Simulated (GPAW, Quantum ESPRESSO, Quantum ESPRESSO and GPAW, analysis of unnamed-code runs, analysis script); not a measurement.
# Do two programs agree on V_Mg in MgH2 (P4_2/mnm)? (Quantum ESPRESSO and GPAW)

How far apart do two plane-wave programs put the levels and formation energies of V_Mg in MgH2 (P4_2/mnm)? Both take a cell of 72 host atoms with 1 Mg taken out.

Calculated with Quantum ESPRESSO and GPAW; two programs on one cell.

**1. The starting structure**

The cell holds 71 atoms: 23 Mg and 48 H. Cell: a = 8.950 Å, b = 8.950 Å, c = 9.023 Å, α = 90.0°, β = 90.0°, γ = 90.0°. It derives from MgH2 (space group P4_2/mnm). Nearest the centre at fractional (0.500, 0.500, 0.667): H15 at 1.93 Å, H70 at 1.93 Å, H48 at 1.95 Å, H28 at 1.95 Å, H54 at 1.95 Å, H34 at 1.95 Å, Mg62 at 3.01 Å, Mg56 at 3.01 Å.

Coordinates:

```
CELL_PARAMETERS angstrom
8.95034 0.00000 0.00000
0.00000 8.95034 0.00000
0.00000 0.00000 9.02282
ATOMIC_POSITIONS crystal
Mg 0.25000 0.25000 0.16667
Mg 0.00000 0.00000 0.00000
H 0.34778 0.34778 0.00000
H 0.40222 0.09778 0.16667
H 0.15222 0.15222 0.00000
H 0.09778 0.40222 0.16667
Mg 0.25000 0.25000 0.50000
Mg 0.00000 0.00000 0.33333
H 0.34778 0.34778 0.33333
H 0.40222 0.09778 0.50000
H 0.15222 0.15222 0.33333
H 0.09778 0.40222 0.50000
Mg 0.25000 0.25000 0.83333
Mg 0.00000 0.00000 0.66667
H 0.34778 0.34778 0.66667
H 0.40222 0.09778 0.83333
H 0.15222 0.15222 0.66667
H 0.09778 0.40222 0.83333
Mg 0.25000 0.75000 0.16667
Mg 0.00000 0.50000 0.00000
H 0.34778 0.84778 0.00000
H 0.40222 0.59778 0.16667
H 0.15222 0.65222 0.00000
H 0.09778 0.90222 0.16667
Mg 0.25000 0.75000 0.50000
Mg 0.00000 0.50000 0.33333
H 0.34778 0.84778 0.33333
H 0.40222 0.59778 0.50000
H 0.15222 0.65222 0.33333
H 0.09778 0.90222 0.50000
Mg 0.25000 0.75000 0.83333
Mg 0.00000 0.50000 0.66667
H 0.34778 0.84778 0.66667
H 0.40222 0.59778 0.83333
H 0.15222 0.65222 0.66667
H 0.09778 0.90222 0.83333
Mg 0.75000 0.25000 0.16667
Mg 0.50000 0.00000 0.00000
H 0.84778 0.34778 0.00000
H 0.90222 0.09778 0.16667
H 0.65222 0.15222 0.00000
H 0.59778 0.40222 0.16667
Mg 0.75000 0.25000 0.50000
Mg 0.50000 0.00000 0.33333
H 0.84778 0.34778 0.33333
H 0.90222 0.09778 0.50000
H 0.65222 0.15222 0.33333
H 0.59778 0.40222 0.50000
Mg 0.75000 0.25000 0.83333
Mg 0.50000 0.00000 0.66667
H 0.84778 0.34778 0.66667
H 0.90222 0.09778 0.83333
H 0.65222 0.15222 0.66667
H 0.59778 0.40222 0.83333
Mg 0.75000 0.75000 0.16667
Mg 0.50000 0.50000 0.00000
H 0.84778 0.84778 0.00000
H 0.90222 0.59778 0.16667
H 0.65222 0.65222 0.00000
H 0.59778 0.90222 0.16667
Mg 0.75000 0.75000 0.50000
Mg 0.50000 0.50000 0.33333
H 0.84778 0.84778 0.33333
H 0.90222 0.59778 0.50000
H 0.65222 0.65222 0.33333
H 0.59778 0.90222 0.50000
Mg 0.75000 0.75000 0.83333
H 0.84778 0.84778 0.66667
H 0.90222 0.59778 0.83333
H 0.65222 0.65222 0.66667
H 0.59778 0.90222 0.83333
```

The host's dielectric constants go in as inputs: (4.17, 4.17, 4.22) along x, y and z for the electrons alone, (12.03, 12.03, 8.56) along x, y and z with the ions, from a response run on this crystal (DFPT, PBEsol, ph.x of Quantum ESPRESSO) at that run's own cell.

The cell's shortest repeat is 9.0 Å.

**2. Quantum ESPRESSO: the charge states**

Each charge needs its own total energy at its own relaxed structure. The first state starts from small random displacements of the atoms near the defect, and the others from the structure of a charge already relaxed. A uniform background keeps charged cells neutral.

Method: Quantum ESPRESSO plane-wave DFT, PBEsol, GBRV 1.5 PBEsol potentials. One state in full; the table below says how the others differ.

pw.in

```
&CONTROL
  calculation = 'relax'
  prefix = 'pwscf'
  outdir = './tmp'
  pseudo_dir = './pseudo'
  tprnfor = .true.
  disk_io = 'low'
  nstep = 70
  forc_conv_thr = 0.00097
  etot_conv_thr = 0.0001
/
&SYSTEM
  ibrav = 0
  nat = 71
  ntyp = 2
  ecutwfc = 40
  ecutrho = 324
  nbnd = 144
  occupations = 'fixed'
  tot_charge = -2
  nosym = .true.
/
&ELECTRONS
  conv_thr = 7d-08
  electron_maxstep = 100
  mixing_beta = 0.5
/
&IONS
  ion_dynamics = 'bfgs'
/
ATOMIC_SPECIES
Mg    24.3050 mg_pbesol_v1.4.uspp.F.UPF
H      1.0080 h_pbesol_v1.4.uspp.F.UPF
CELL_PARAMETERS angstrom
   8.9503421992    0.0000000000    0.0000000000
   0.0000000000    8.9503421992    0.0000000000
   0.0000000000    0.0000000000    9.0228203409
ATOMIC_POSITIONS crystal
Mg     0.2500000000    0.2500000000    0.1666666667
Mg     0.0000000000    0.0000000000    0.0000000000
[... 12 atom lines left out ...]
H      0.3456466551    0.3426177552    0.6667909369
[... 12 atom lines left out ...]
H      0.4049186378    0.6004803556    0.5040456039
[... 4 atom lines left out ...]
H      0.3477622114    0.8525191584    0.6695996890
H      0.4047158891    0.5941095767    0.8366991467
H      0.1510541266    0.6561378114    0.6628890897
[... 12 atom lines left out ...]
H      0.5988456084    0.4076770704    0.4994591257
[... 2 atom lines left out ...]
H      0.8526879171    0.3494902562    0.6686966255
[... 1 atom line left out ...]
H      0.6486616939    0.1500555636    0.6629743331
H      0.5959204254    0.4069760701    0.8310851189
[... 1 atom line left out ...]
Mg     0.5033527756    0.4958654459    0.0016810796
[... 5 atom lines left out ...]
Mg     0.4974677884    0.5011041857    0.3381498735
[... 7 atom lines left out ...]
H      0.6550204153    0.6521591166    0.6714615327
H      0.5977794516    0.9022205484    0.8333333333
K_POINTS crystal
1
0.25 0.25 0.25 1.0
```

pp_potential.in

```
&INPUTPP
  prefix = 'pwscf'
  outdir = './tmp'
  filplot = 'potential.dat'
  plot_num = 11
/
&PLOT
  nfile = 1
  filepp(1) = 'potential.dat'
  iflag = 3
  output_format = 6
  fileout = 'potential.cube'
/
```

Run with:

```console
> OMP_NUM_THREADS=1 mpirun -n 4 pw.x -in pw.in > pw.out
> OMP_NUM_THREADS=1 mpirun -n 4 pp.x -in pp_potential.in > pp_potential.out
```

The program printed:

```text
[shortened: banners, details of potentials and solvers, and blank lines are left out]
     bravais-lattice index     =            0
     lattice parameter (alat)  =      16.9137  a.u.
     unit-cell volume          =    4877.7349 (a.u.)^3
     number of atoms/cell      =           71
     number of atomic types    =            2
     number of electrons       =       280.00
     number of Kohn-Sham states=          144
     kinetic-energy cutoff     =      40.0000  Ry
     charge density cutoff     =     324.0000  Ry
     scf convergence threshold =      7.0E-08
     mixing beta               =       0.5000
     number of iterations used =            8  plain     mixing
     energy convergence thresh.=      1.0E-04
     force convergence thresh. =      9.7E-04
     Exchange-correlation= SLA  PW   PSX  PSC
                           (   1   4  10   8   0   0   0)
     nstep                     =           70
     crystal axes: (cart. coord. in units of alat)
               a(1) = (   1.000000   0.000000   0.000000 )
[...]
new trust radius        =       0.0472397528 bohr
[...]
ATOMIC_POSITIONS (crystal)
Mg               0.2504170071        0.2504746488        0.1667026866
[...]
Self-consistent Calculation
[...]
k = 0.2500 0.2500 0.2480 ( 20853 PWs)   bands (ev):
   -72.0012 -72.0007 -71.9745 -71.9740 -71.9727 -71.9726 -71.9441 -71.9418
[...]
highest occupied, lowest unoccupied level (ev):     1.8052    5.2596
!    total energy              =   -2933.12504301 Ry
[...]
convergence has been achieved in   6 iterations
     Forces acting on atoms (cartesian axes, Ry/au):
     atom    1 type  1   force =     0.00040762    0.00053644   -0.00010442
[...]
Total force =     0.003785     Total SCF correction =     0.000025
[...]
bfgs converged in  22 scf cycles and  21 bfgs steps
[...]
End of BFGS Geometry Optimization
     Final energy             =   -2933.1250430080 Ry
[...]
ATOMIC_POSITIONS (crystal)
Mg               0.2486028527        0.2483747729        0.1670526668
[...]
JOB DONE.
```

It took 12 min on 4 MPI ranks of Arm Neoverse V1, shared host; peak memory 2.5 GiB; 50 min of CPU time.

The runs, on 4 MPI ranks of Arm Neoverse V1, shared host:

| charge | moment held (μB) | k-points | occupations | outcome | force calls | largest force component (eV/Å) | time |
| --- | --- | --- | --- | --- | --- | --- | --- |
| −2 | no spin | one point at (¼, ¼, ¼) | fixed | converged | 22 | 0.015 | 12 min |
| −1 | 1 | one point at (¼, ¼, ¼) | fixed | converged | 16 | 0.023 | 22 min |
| +1 | 1 | one point at (¼, ¼, ¼) | fixed | not converged | - | - | 12 min |

**3. GPAW: the charge states**

Each charge needs its own total energy at its own relaxed structure. GPAW starts from the structures that Quantum ESPRESSO relaxed in the same cell. A uniform background keeps charged cells neutral.

Method: GPAW plane-wave PAW DFT, PBEsol. One state in full; the table below says how the others differ.

run.py

```python
import numpy as np
from ase.io import read, write
from ase.parallel import parprint, world
from gpaw import GPAW, PW
from gpaw import setup_paths
from ase.optimize import BFGS

setup_paths.insert(0, '.')
atoms = read('POSCAR')
calc = GPAW(mode=PW(550),
            xc='PBEsol',
            kpts=[[0.25, 0.25, 0.25]],
            charge=-2,
            occupations={'name': 'fermi-dirac', 'width': 0.001},
            nbands=148,
            convergence={'density': 1e-05, 'forces': 0.001},
            maxiter=150,
            symmetry='off',
            txt='gpaw.txt')
atoms.calc = calc
opt = BFGS(atoms, trajectory='relax.traj', logfile='-')
done = opt.run(fmax=0.025, steps=80)
parprint('Converged:', done)
energy = atoms.get_potential_energy()
forces = atoms.get_forces()
parprint(f'Energy: {energy:.6f} eV, largest force {np.linalg.norm(forces, axis=1).max():.4f} eV/A')
calc.write('gs.gpw')
write('final.xyz', atoms)
for s in range(calc.get_number_of_spins()):
    parprint('Levels (eV), spin', s, calc.get_eigenvalues(kpt=0, spin=s)[-16:].round(3))
field = calc.get_electrostatic_potential()
if world.rank == 0:
    np.save('potential.npy', field)
field = calc.get_pseudo_density()
if world.rank == 0:
    np.save('density.npy', field)
```

POSCAR

```
Mg H  Mg H  Mg H  Mg H  Mg H  Mg H  Mg H  Mg H  Mg H  Mg H  Mg H  Mg H 
 1.0000000000000000
     8.9503421992376939    0.0000000000000000    0.0000000000000000
     0.0000000000000000    8.9503421992376921    0.0000000000000000
     0.0000000000000000    0.0000000000000000    9.0228203409527019
 Mg  H   Mg  H   Mg  H   Mg  H   Mg  H   Mg  H   Mg  H   Mg  H   Mg  H   Mg  H   Mg  H   Mg  H  
   2   4   2   4   2   4   2   4   2   4   2   4   2   4   2   4   2   4   2   4   2   4   1   4
Direct
  0.2486028526987931  0.2483747728728709  0.1670526667786107
  0.0001041465052125  0.0001046519319554 -0.0006327797271197
[... 4 atom lines left out ...]
  0.2567983443252544  0.2568625612811474  0.5044492804140830
[... 5 atom lines left out ...]
  0.2576093205945447  0.2574474739013838  0.8297051030521336
[... 1 atom line left out ...]
  0.3466007248692869  0.3462283989091524  0.6667750318861667
[... 12 atom lines left out ...]
  0.3961427845636298  0.6060229637716261  0.4827020527815969
[... 5 atom lines left out ...]
  0.3949325093159604  0.6048428252845269  0.8509171564338596
[... 13 atom lines left out ...]
  0.6060815422185218  0.3959389657985719  0.4827962587316733
[... 5 atom lines left out ...]
  0.6045568853912239  0.3946263944865703  0.8514223515977912
[... 1 atom line left out ...]
  0.4999429191845128  0.5003660961696316 -0.0088241231623953
[... 4 atom lines left out ...]
  0.7423928938117643  0.7424164222802976  0.5041606925077992
  0.5002883160986464  0.4999220425817464  0.3426601976170813
[... 4 atom lines left out ...]
  0.7427542293047261  0.7428232387280800  0.8295208595198772
[... 2 atom lines left out ...]
  0.6538264297809480  0.6533330632834565  0.6667857529780679
  0.5976736186267276  0.9038853770590505  0.8349415909757694
```

Run with:

```console
> gpaw-setup -f PBEsol H Mg
> OMP_NUM_THREADS=1 mpirun -n 4 gpaw python run.py > stdout
```

The program printed:

```text
[shortened: banners, details of potentials and solvers, and blank lines are left out]
Input parameters:
  mode=PW(ecut=550.0),
  charge=-2,
  convergence={'density': 1e-05, 'forces': 0.001},
  kpts=KPoints(kpts=array([[0.25, 0.25, 0.25]])),
  maxiter=150,
  nbands=148,
  occupations=Occupations(name='fermi-dirac', width=0.001),
  symmetry=Symmetry(point_group=False, time_reversal=False),
  xc=XC(name='PBEsol')
     /|                 H   |
    / | H          H        |
   /  |   Mg   Mg    Mg     |
  /  H|      H          H   |
 Mg  H| H       H  H        |
 |  Mg| MgH        MgH      |
 |    |   Hg     Mg  Hg     |
 |   H|      H  H       H   |
 |    |HMg  Mg  H  Mg  Mg   |
 |  Mg| H Hg   Mg  H Hg     |
 |    .---H--H---Mg---H-H---.
 |   H       H  H      Mg  /
 |  Mg HMg         Mg     /
 | /      H          HH  /
 |/             H       /
Atoms  # Å, Bohr magnetons
|    | symbol |         x |         y |         z |    initial magnetic moments |
[...]
|iter:   1| | -224.400911 | +0.36 |       |      |
|iter:   2| | -222.874039 | -1.09 | -0.95 |      |
|iter:   3| | -211.663204 | -0.14 | -0.98 |      |
|iter:   4| | -211.496495 | -1.18 | -1.66 |      |
[...]
|iter:  10| | -211.523372c| -6.33 | -5.11c|      |
|iter:  11| | -211.523372c| -7.00 | -5.46c|      |
|iter:  12| | -211.523372c| -7.45c| -5.99c|      |
|iter:  13| | -211.523372c| -7.74c| -6.41c|-4.63c|
Converged in 13 steps
[...]
Energy contributions relative to reference atoms: (reference = -125654.494437)
Energy contributions:
  Kinetic:         166.838109
  Coulomb:        -135.922270
  Zero:             -1.107241
  External:          0.000000
  Xc:             -241.331970
  Entropy:          -0.000000
[...]
Free energy:    -211.523372
  Extrapolated:   -211.523372
[...]
Fermi level: 1.631
[...]
| band index |      eig [eV] | occ [0-2] |
|          0 |       -73.535 |     2.000 |
[...]
Gap: 3.453 eV
[...]
Forces  # eV/Ang
|        x |        y |        z |
|  0.00943 |  0.01274 | -0.00285 |  # Mg   0
[key lines of the parts left out:]
dipole moment: (-34.588562, -34.607249, -26.796662)  # |e|*Ang
```

The runs, on 4 MPI ranks of Arm Neoverse V1, shared host:

| charge | moment held (μB) | k-points | occupations | outcome | force calls | largest force component (eV/Å) |
| --- | --- | --- | --- | --- | --- | --- |
| −2 | no spin | one point at (¼, ¼, ¼) | 0.001 eV wide | converged | 1 | 0.017 |
| −1 | 1 | one point at (¼, ¼, ¼) | 0.001 eV wide | converged | 3 | 0.014 |
| +1 | 1 | one point at (¼, ¼, ¼) | 0.001 eV wide | not converged | - | - |

**4. Corrections**

A charged cell interacts with its periodic copies and the background. The energy of a point charge, screened by the host's static dielectric constant, removes the leading part. The potential at far atoms (Gaussian weight of 0.7 Å), less the host's and less the model's, gives a shift, which enters times the charge. Each program has its own host run, band edges and elemental references.

Quantum ESPRESSO, by state, in eV:

| charge | moment (μB) | energy over the host, electrons at the valence top | point-charge term | shift at far sites | its spread | correction |
| --- | --- | --- | --- | --- | --- | --- |
| −2 | 0 | 1708.76 | 0.838 | -0.190 | 0.124 | 1.218 |
| −1 | 1 | 1708.71 | 0.210 | -0.230 | 0.125 | 0.440 |

GPAW, by state, in eV:

| charge | moment (μB) | energy over the host, electrons at the valence top | point-charge term | shift at far sites | its spread | correction |
| --- | --- | --- | --- | --- | --- | --- |
| −2 | 0 | 8.414 | 0.838 | -0.135 | 0.121 | 1.108 |
| −1 | 1 | 8.298 | 0.210 | -0.169 | 0.119 | 0.379 |

**5. Side by side**

Gap and levels in eV, each from its own valence top; in brackets without the correction:

| program | gap | (−1/−2) |
| --- | --- | --- |
| Quantum ESPRESSO | 3.521 | 0.828 (0.050) |
| GPAW | 3.523 | 0.846 (0.116) |

Formation energies in eV, Fermi level at the valence top, the exchanged atoms taken from or given to their elements:

| charge | Quantum ESPRESSO | GPAW | difference |
| --- | --- | --- | --- |
| −1 | 6.852 | 6.842 | -0.010 |
| −2 | 7.680 | 7.688 | 0.008 |

**6. Outcome**

```yaml
difference_in_the_gap: 0.002 eV
largest_difference_in_a_level: 0.018 eV
largest_difference_in_a_formation_energy: 0.010 eV
```

The corrected levels differ by at most 0.018 eV, the gaps by 0.002 eV and the formation energies by 0.010 eV. Quantum ESPRESSO gives (−1/−2) at 0.83 eV from the valence top, in doubt (see the remarks), in a gap of 3.52 eV (charges −2 to −1 were run). GPAW gives (−1/−2) at 0.85 eV from the valence top, in doubt (see the remarks), in a gap of 3.52 eV (charges −2 to −1 were run). From the first structures the second relaxations gained at most 0.001 eV. The remarks that follow take the numbers of Quantum ESPRESSO. (−1/−2) stands at 0.83 eV corrected and at 0.05 eV uncorrected; the second value is within 0.25 eV of a band edge or past it. The correction assumes a bound carrier. Runs at charge 0 and +1 gave no result, so steps to that charge are missing. The potential shift scatters over the far sites; times the charge that is up to 0.25 eV, a measure of how far the corrections hold. Under H-rich conditions the lowest formation energy of the charges run is negative for Fermi levels from 3.51 to 3.52 eV. Where the chemical potentials rest on the H2 molecule, as in the limit rich in that element, it is taken at 0 K, with no correction of the binding and no zero-point energy. Core time for the states listed: 3.1 h with Quantum ESPRESSO, the first from displaced ideal sites and the others chained to it, on shared hosts. Agreement tests the programs, not the model: both share the functional, the cell, the sampling and the correction. Keep in mind: one k-point off the zone centre stands for the whole zone; periodic copies of the defect are only 9.0 Å apart; PBEsol makes the gap too small and tends to spread out bound carriers.

[Logs are printed without paths, hosts, clocks, repeated set-up lines and the standing remarks that a program may print on its own settings, such as how far it seeks lower states.]

[Hosts, paths, dates, database ids (printed as entryN), source tags and the programs' standing remarks are cut or masked in the printed files.]

[Where a table of states has a column of steps, it counts the stored structures, which are thinned; the runs took as many ionic steps or more.]

[For some hosts the program warned that the k-mesh of the response run may be too coarse for force constants and the static dielectric constant; such warnings are not shown here.]

[This study's Quantum ESPRESSO runs used version 7.5.]
